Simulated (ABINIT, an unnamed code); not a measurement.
# A GW chain in ABINIT: TiO2 (Anatase)

Wanted: ground state, empty states, screening and self-energy for TiO2 (Anatase).

Program: ABINIT 10.8.3. Level of theory: PBE and many-body steps on it, plane waves. Results are calculated unless marked as measured.

**What was measured.**

- Gap 3.36 eV: optical bandgap, film annealed at 400 °C; spectroscopic ellipsometry; film (polycrystalline sol-gel film on Si(100), annealed 3 h at 400 °C) (“Photocatalytic Performance of Sol-Gel Prepared TiO2 Thin Films Annealed at Various Temperatures”, 2023, pmc:10419699).

- Gap 3.19 eV: optical gap from absorption edge; single-beam photoacoustic spectroscopy; powder (commercial TIO-13 powder, 93% anatase, no rutile, 70 m2/g) (“Combined Spectroscopic Methods of Determination of Density of Electronic States: Comparative Analysis of Diffuse Reflectance Spectroelectrochemistry and Reversed Double-Beam Photoacoustic Spectroscopy”, 2021, pmc:8041308).

- Gap 3.17 eV: gap from valence band edge and flat band potential; valence-band XPS and Mott-Schottky plots; film (“Enhancement of Titania Photoanode Performance by Sandwiching Copper between Two Titania Layers”, 2020, pmc:7579609).

- Gap 3.87 eV: direct optical gap from Tauc plot; UV-vis absorption, Tauc plot; film (thin TiO2 layer grown by atomic layer deposition) (“Development of 2-in-1 Sensors for the Safety Assessment of Lithium-Ion Batteries via Early Detection of Vapors Produced by Electrolyte Solvents”, 2023, pmc:10251352).

- Gap 3.98 eV: direct quasiparticle gap around Gamma; experiment quoted from earlier work; bulk crystal (anatase, value from earlier experiment) (quoted in “Giant exciton Mott density in anatase TiO2”, 2020, arxiv:2007.10051).

This is a selection; 13 further reports are not listed.

Report form: the programs' logs are mostly left out.

**1. The structure**

It takes space group I4_1/amd (No. 141, tetragonal). The conventional cell has a = 3.784 Å, b = 3.784 Å, c = 9.515 Å, α = 90.00°, β = 90.00°, γ = 90.00°. Nearest to Ti lie 6 O at 1.93 to 1.98 Å. Nearest to O lie 3 Ti at 1.93 to 1.98 Å. Farther neighbours and most contacts between anions are not listed.

Structure file:

```cif
data_structure
_symmetry_space_group_name_H-M 'I4_1/amd:1'
_symmetry_Int_Tables_number 141
_cell_length_a 3.7842
_cell_length_b 3.7842
_cell_length_c 9.5146
_cell_angle_alpha 90.000
_cell_angle_beta 90.000
_cell_angle_gamma 90.000
_cell_volume 136.25
loop_
_atom_site_label
_atom_site_type_symbol
_atom_site_symmetry_multiplicity
_atom_site_Wyckoff_symbol
_atom_site_fract_x
_atom_site_fract_y
_atom_site_fract_z
_atom_site_occupancy
Ti1 Ti 4 a 0.00000 0.00000 0.00000 1
O1 O 8 e 0.00000 0.00000 0.20810 1
```

The cell and positions come from the Crystallography Open Database and are kept as given unless a step says otherwise.

**2. Ground state**

This step: ABINIT 10.8.3; DFT, PBE, plane waves, norm-conserving pseudopotentials.

The ground-state density comes first.

The input, run.abi:

```
acell 3*1.0 Angstrom
rprim 
  -1.892100000000 1.892100000000 4.757300000000
  1.892100000000 -1.892100000000 4.757300000000
  1.892100000000 1.892100000000 -4.757300000000
ntypat 2
znucl 22 8
natom 6
typat 1 1 2 2 2 2
xred 
  0.000000000000 0.000000000000 0.000000000000
  0.750000000000 0.250000000000 0.500000000000
  0.208100000000 0.208100000000 0.000000000000
  0.958100000000 0.458100000000 0.500000000000
  0.541900000000 0.041900000000 0.500000000000
  0.791900000000 0.791900000000 0.000000000000
pp_dirpath "pseudos"
pseudos "Ti.upf, O.upf"
ecut 38
ngkpt 8 8 8
nshiftk 1
shiftk 0 0 0
kptopt 1
chksymbreak 0
nband 31
occopt 1
tolvrs 1e-10
nstep 60
prtwf 0
optforces 0
optstress 0
indata_prefix "in"
outdata_prefix "out"
tmpdata_prefix "tmp"
```

The run is started by

```bash
OMP_NUM_THREADS=1 mpirun -n 4 abinit run.abi > log
```

It took 3.1 min on 4 MPI ranks of Arm Neoverse V2, shared host; peak memory 0.65 GiB; 13 min of CPU time.

Numbers from this step:

```yaml
total_energy: -5040.0099 eV
gap: 2.186 eV
k_of_the_valence_top: -0.375, 0.375, 0
k_of_the_conduction_bottom: 0, 0, 0
least_direct_gap: 2.492 eV
```

The gap is indirect, with the least direct gap 0.31 eV higher.

**3. Bands along the symmetry lines**

The cheap functional maps the bands first; the places of the edges decide which points the dearer methods must see.

The input, run.abi:

```
acell 3*1.0 Angstrom
rprim 
  -1.892100000000 1.892100000000 4.757300000000
  1.892100000000 -1.892100000000 4.757300000000
  1.892100000000 1.892100000000 -4.757300000000
ntypat 2
znucl 22 8
natom 6
typat 1 1 2 2 2 2
xred 
  0.000000000000 0.000000000000 0.000000000000
  0.750000000000 0.250000000000 0.500000000000
  0.208100000000 0.208100000000 0.000000000000
  0.958100000000 0.458100000000 0.500000000000
  0.541900000000 0.041900000000 0.500000000000
  0.791900000000 0.791900000000 0.000000000000
pp_dirpath "pseudos"
pseudos "Ti.upf, O.upf"
ecut 38
iscf -2
irdden 1
kptopt 0
nkpt 76
kpt 
  0.00000000 0.00000000 0.00000000
  0.00000000 0.00000000 0.06250000
  0.00000000 0.00000000 0.12500000
  0.00000000 0.00000000 0.18750000
  0.00000000 0.00000000 0.25000000
  0.00000000 0.00000000 0.31250000
  0.00000000 0.00000000 0.37500000
  0.00000000 0.00000000 0.43750000
  0.00000000 0.00000000 0.50000000
  0.03125000 0.03125000 0.46875000
  0.06250000 0.06250000 0.43750000
  0.09375000 0.09375000 0.40625000
  0.12500000 0.12500000 0.37500000
  0.15625000 0.15625000 0.34375000
  0.18750000 0.18750000 0.31250000
  0.21875000 0.21875000 0.28125000
  0.25000000 0.25000000 0.25000000
  0.21875000 0.28125000 0.21875000
  0.18750000 0.31250000 0.18750000
  0.15625000 0.34375000 0.15625000
  0.12500000 0.37500000 0.12500000
  0.09375000 0.40625000 0.09375000
  0.06250000 0.43750000 0.06250000
  0.03125000 0.46875000 0.03125000
  0.00000000 0.50000000 0.00000000
  0.00000000 0.43750000 0.00000000
  0.00000000 0.37500000 0.00000000
  0.00000000 0.31250000 0.00000000
  0.00000000 0.25000000 0.00000000
  0.00000000 0.18750000 0.00000000
  0.00000000 0.12500000 0.00000000
  0.00000000 0.06250000 0.00000000
  0.00000000 0.00000000 0.00000000
  0.06250000 0.06250000 -0.06250000
  0.12500000 0.12500000 -0.12500000
  0.18750000 0.18750000 -0.18750000
  0.25000000 0.25000000 -0.25000000
  0.31250000 0.31250000 -0.31250000
  0.37500000 0.37500000 -0.37500000
  0.43750000 0.43750000 -0.43750000
  0.50000000 0.50000000 -0.50000000
  0.47369330 0.52630670 -0.47369330
  0.44738660 0.55261340 -0.44738660
  0.42107990 0.57892010 -0.42107990
  0.39477321 0.60522679 -0.39477321
  0.36846651 0.63153349 -0.36846651
  0.34215981 0.65784019 -0.34215981
  0.31585311 0.68414689 -0.31585311
  0.28954641 0.71045359 -0.28954641
  -0.28954641 0.28954641 0.28954641
  -0.25335311 0.25335311 0.25335311
  -0.21715981 0.21715981 0.21715981
  -0.18096651 0.18096651 0.18096651
  -0.14477320 0.14477320 0.14477320
  -0.10857990 0.10857990 0.10857990
  -0.07238660 0.07238660 0.07238660
  -0.03619330 0.03619330 0.03619330
  0.00000000 0.00000000 0.00000000
  0.00000000 0.00000000 0.50000000
  -0.00988660 0.00988660 0.50000000
  -0.01977321 0.01977321 0.50000000
  -0.02965981 0.02965981 0.50000000
  -0.03954642 0.03954642 0.50000000
  -0.04943302 0.04943302 0.50000000
  -0.05931962 0.05931962 0.50000000
  -0.06920623 0.06920623 0.50000000
  -0.07909283 0.07909283 0.50000000
  0.50000000 0.50000000 -0.07909283
  0.50000000 0.50000000 -0.13170623
  0.50000000 0.50000000 -0.18431962
  0.50000000 0.50000000 -0.23693302
  0.50000000 0.50000000 -0.28954642
  0.50000000 0.50000000 -0.34215981
  0.50000000 0.50000000 -0.39477321
  0.50000000 0.50000000 -0.44738660
  0.50000000 0.50000000 -0.50000000
istwfk *1
nband 31
nbdbuf 2
tolwfr 1e-08
nstep 40
prtwf 0
prtvol 0
indata_prefix "in"
outdata_prefix "out"
tmpdata_prefix "tmp"
```

Run time: 2.4 min. Hardware: 4 MPI ranks; peak memory 0.5 GiB; 9.5 min of CPU time.

Numbers from this step:

| Property | Result |
| --- | --- |
| gap | 2.141 eV |
| k of the valence top | 0, 0, 0.4375 |
| k of the conduction bottom | 0, 0, 0 |
| least direct gap | 2.492 eV |

The gap is 2.141 eV, −0.045 eV from the run before at this level.

The electronic bands at the labelled points (eV, zero at the top of the highest filled band):

```tsv
point	band 21	band 22	band 23	band 24	band 25	band 26	band 27	band 28
Γ	-0.78	-0.78	-0.48	-0.48	2.14	2.89	4.02	4.02
halfway	-1.84	-0.96	-0.61	-0.25	3.01	3.16	3.54	3.77
X	-2.07	-2.07	-0.05	-0.05	3.38	3.38	3.85	3.85
halfway	-1.81	-1.81	-0.14	-0.14	3.45	3.45	3.78	3.78
P	-1.60	-1.60	-0.24	-0.24	3.61	3.61	3.64	3.64
halfway	-1.90	-0.97	-0.60	-0.35	3.18	3.32	3.71	3.73
N	-1.96	-0.95	-0.86	-0.65	3.27	3.58	3.60	3.70
halfway	-1.35	-0.80	-0.80	-0.53	3.00	3.26	3.36	3.64
Γ	-0.78	-0.78	-0.48	-0.48	2.14	2.89	4.02	4.02
halfway	-1.08	-1.08	-0.25	-0.25	2.24	2.77	3.86	3.86
M	-1.27	-1.27	-0.14	-0.14	2.50	2.50	3.81	3.81
halfway	-1.32	-0.72	-0.61	-0.57	2.76	3.23	3.44	3.58
S	-1.20	-0.94	-0.91	-0.84	3.24	3.52	3.60	3.66
jump to S0	-1.20	-0.94	-0.91	-0.84	3.24	3.52	3.60	3.66
halfway	-1.49	-0.92	-0.84	-0.58	3.15	3.34	3.37	3.66
Γ	-0.78	-0.78	-0.48	-0.48	2.14	2.89	4.02	4.02
jump to X	-2.07	-2.07	-0.05	-0.05	3.38	3.38	3.85	3.85
halfway	-2.02	-2.02	-0.06	-0.06	3.37	3.37	3.83	3.83
R	-1.91	-1.91	-0.09	-0.09	3.35	3.35	3.79	3.79
jump to G	-1.91	-1.91	-0.09	-0.09	3.35	3.35	3.79	3.79
halfway	-1.09	-1.09	-0.53	-0.53	3.08	3.08	3.58	3.58
M	-1.27	-1.27	-0.14	-0.14	2.50	2.50	3.81	3.81
```

**4. Empty states on the mesh, 4×4×4 mesh, 249 bands**

The sums over transitions need many empty states on a uniform mesh; this step solves for them.

The input, run.abi:

```
acell 3*1.0 Angstrom
rprim 
  -1.892100000000 1.892100000000 4.757300000000
  1.892100000000 -1.892100000000 4.757300000000
  1.892100000000 1.892100000000 -4.757300000000
ntypat 2
znucl 22 8
natom 6
typat 1 1 2 2 2 2
xred 
  0.000000000000 0.000000000000 0.000000000000
  0.750000000000 0.250000000000 0.500000000000
  0.208100000000 0.208100000000 0.000000000000
  0.958100000000 0.458100000000 0.500000000000
  0.541900000000 0.041900000000 0.500000000000
  0.791900000000 0.791900000000 0.000000000000
pp_dirpath "pseudos"
pseudos "Ti.upf, O.upf"
ecut 38
ngkpt 4 4 4
nshiftk 1
shiftk 0 0 0
kptopt 1
chksymbreak 0
iscf -2
irdden 1
istwfk *1
nband 249
nbdbuf 22
tolwfr 1e-09
nstep 60
prtvol 0
indata_prefix "in"
outdata_prefix "out"
tmpdata_prefix "tmp"
```

Run time: 3.6 min. Hardware: 4 MPI ranks; peak memory 0.63 GiB; 14 min of CPU time.

This step gave:

* gap: 2.189 eV
* k of the valence top: 0.5, 0.5, 0
* k of the conduction bottom: 0, 0, 0
* least direct gap: 2.492 eV
* k points computed: 13
* lowest point of the top converged band, above the valence top: 109.4788 eV

On this mesh the gap is 2.189 eV.

**5. Screening, 4×4×4 mesh, 106 bands, screening to 141.5 eV**

The RPA dielectric matrix is built and inverted for each q.

This step: RPA screening on PBE, plane waves, norm-conserving pseudopotentials.

run.abi, as its differences from that of step 4:

```diff
@@ -24,10 +24,11 @@
 chksymbreak 0
-iscf -2
-irdden 1
 istwfk *1
-nband 249
-nbdbuf 22
-tolwfr 1e-09
-nstep 60
-prtvol 0
+occopt 1
+irdwfk 1
+optdriver 3
+nband 106
+ecuteps 5.2
+inclvkb 2
+awtr 1
+symchi 1
 indata_prefix "in"
```

It took 17 min on 4 MPI ranks; peak memory 14 GiB; 67 min of CPU time.

Numbers from this step:

```
ε∞ with local fields, on this mesh, along the program's q direction : 6.665
the same without local fields                                       : 7.037
plasma frequency                                                    : 31.17 eV
plane waves in the screening matrix                                 : 269
```

Local fields lower ε∞ by 5 %.

**6. Self-energy, 4×4×4 mesh, 106 bands, screening to 141.5 eV**

The self-energy is evaluated for the states that the input lists, and the levels follow from it, in one-shot runs by the linearised quasiparticle equation.

This step: G0W0 on PBE, plane waves, norm-conserving pseudopotentials.

run.abi, as its differences from that of step 5:

```diff
@@ -27,8 +27,19 @@
 irdwfk 1
-optdriver 3
+optdriver 4
 nband 106
+gwcalctyp 0
+ecutsigx 38
+symsigma 1
+nkptgw 3
+kptgw 
+  0.5000000000 0.5000000000 0.0000000000
+  0.0000000000 0.0000000000 0.0000000000
+  -0.2500000000 -0.2500000000 0.2500000000
+bdgw 
+  23 26
+  23 26
+  23 26
 ecuteps 5.2
-inclvkb 2
-awtr 1
-symchi 1
+irdscr 1
+ppmodel 1
 indata_prefix "in"
```

It took 42 s on 4 MPI ranks; peak memory 9.2 GiB.

Numbers from this step:

| Quantity | Value |
| --- | --- |
| G0W0 gap on the points computed | 3.714 eV |
| starting gap on the mesh | 2.189 eV |
| k of the valence top | 0.5, 0.5, 0 |
| k of the conduction bottom | 0, 0, 0 |
| Z at the valence top | 0.763 |
| Z at the conduction bottom | 0.786 |
| least direct G0W0 gap on the computed points | 4.057 eV |

The gap on the mesh goes from 2.19 eV to 3.71 eV, a correction of +1.53 eV.

Limits: finite bands, cutoff and mesh. v1 is the top filled band, c1 the lowest empty one. Levels before and after the correction, in eV, zero at the valence-band top of each column:

```tsv
	conduction bottom	valence top
Kohn-Sham	2.19	0.00
G0W0	3.71	0.00
```

```tsv
	level	energy (eV)
Kohn-Sham	(0.5 0.5 0) v2-v1	0.000
Kohn-Sham	(0.5 0.5 0) c1-c2	3.429
Kohn-Sham	Γ v2-v1	-0.429
Kohn-Sham	Γ c1	2.189
Kohn-Sham	Γ c2	2.935
G0W0	(0.5 0.5 0) v2-v1	0.000
G0W0	(0.5 0.5 0) c1-c2	5.195
G0W0	Γ v2-v1	-0.507
G0W0	Γ c1	3.714
G0W0	Γ c2	4.656
```

**7. Where the time went**

Times are wall times on 4 MPI ranks of Arm Neoverse V2, shared host, good to a factor of about two.

```tsv
step	time	share	memory (GiB)
ground state	3.1 min	12 %	0.65
bands along the symmetry lines	2.4 min	9 %	0.5
empty states on the mesh	3.6 min	14 %	0.63
screening	17 min	63 %	14
self-energy	42 s	3 %	9.2
```

**8. Summary of results**

```json
{"PBE gap": "2.14 eV, indirect", "G0W0 gap on the mesh": "3.71 eV", "G0W0 gap over the zone (rigid shift)": "3.67 eV", "GW settings": "4×4×4 mesh, 106 bands, screening to 141.5 eV, Godby-Needs plasmon pole", "known limits": "not at the basis limit"}
```

G0W0 moves the gap on the mesh from 2.19 eV to 3.71 eV (+1.53 eV), with Z of 0.76 and 0.79 at the edges. The mesh misses the band edges by 0.05 eV in all; a rigid shift gives 3.67 eV for the zone. Local fields lower the RPA ε∞ on this mesh from 7.04 to 6.67. Only 3 of the mesh's irreducible points were corrected, so a valley elsewhere could overtake. The dearest step here is «screening». Against experiment, by G0W0@PBE: the gap of 3.67 eV lies +0.31 eV from the measured 3.36 eV (optical, 2023); the gap of 3.67 eV lies +0.48 eV from the measured 3.19 eV (optical, 2021); the gap of 3.67 eV lies +0.50 eV from the measured 3.17 eV (kind not stated, 2020); the direct gap of 4.06 eV lies +0.19 eV from the measured 3.87 eV (direct, 2023); the direct gap of 4.06 eV lies +0.08 eV from the measured 3.98 eV (electronic, quoted 2020). An exciton line or allowed optical edge lies below the quasiparticle gap by the binding energy; a forbidden edge can push the onset above it. The calculation has static nuclei and no excitons; a measured gap holds zero-point and thermal motion, which mostly lowers it. Bands and cutoff are finite, so the gap is not at the basis limit. The miss can reach some tenths of an eV and take either sign; the mesh is an error of its own. In the G0W0 run levels were corrected at 3 k points alone, so a gap called «on the mesh» is the least over those, and an edge elsewhere would be missed.

[Paths, hosts, dates, memory and timing lines, banners, echoed tables and standing remarks are left out of the program output.]

[Logs are printed without paths, hosts, clocks, repeated set-up lines and the standing remarks that a program may print on its own settings, such as how far it seeks lower states.]

[Runs of the session that timed out or met a known fault of the program may be left out.]

[Hosts, paths, dates, database ids (printed as entryN), source tags and the programs' standing remarks are cut or masked in the printed files.]

[G0W0 gaps are taken among the corrected bands and points alone; a level outside them can change the order at an edge.]

[Where the unnamed code stands beside ABINIT at settings called matched, ABINIT's density can come from a denser mesh and the files from another edition; pairs whose starting gaps differed by over 0.03 eV were left out, so agreement reads better than it is.]
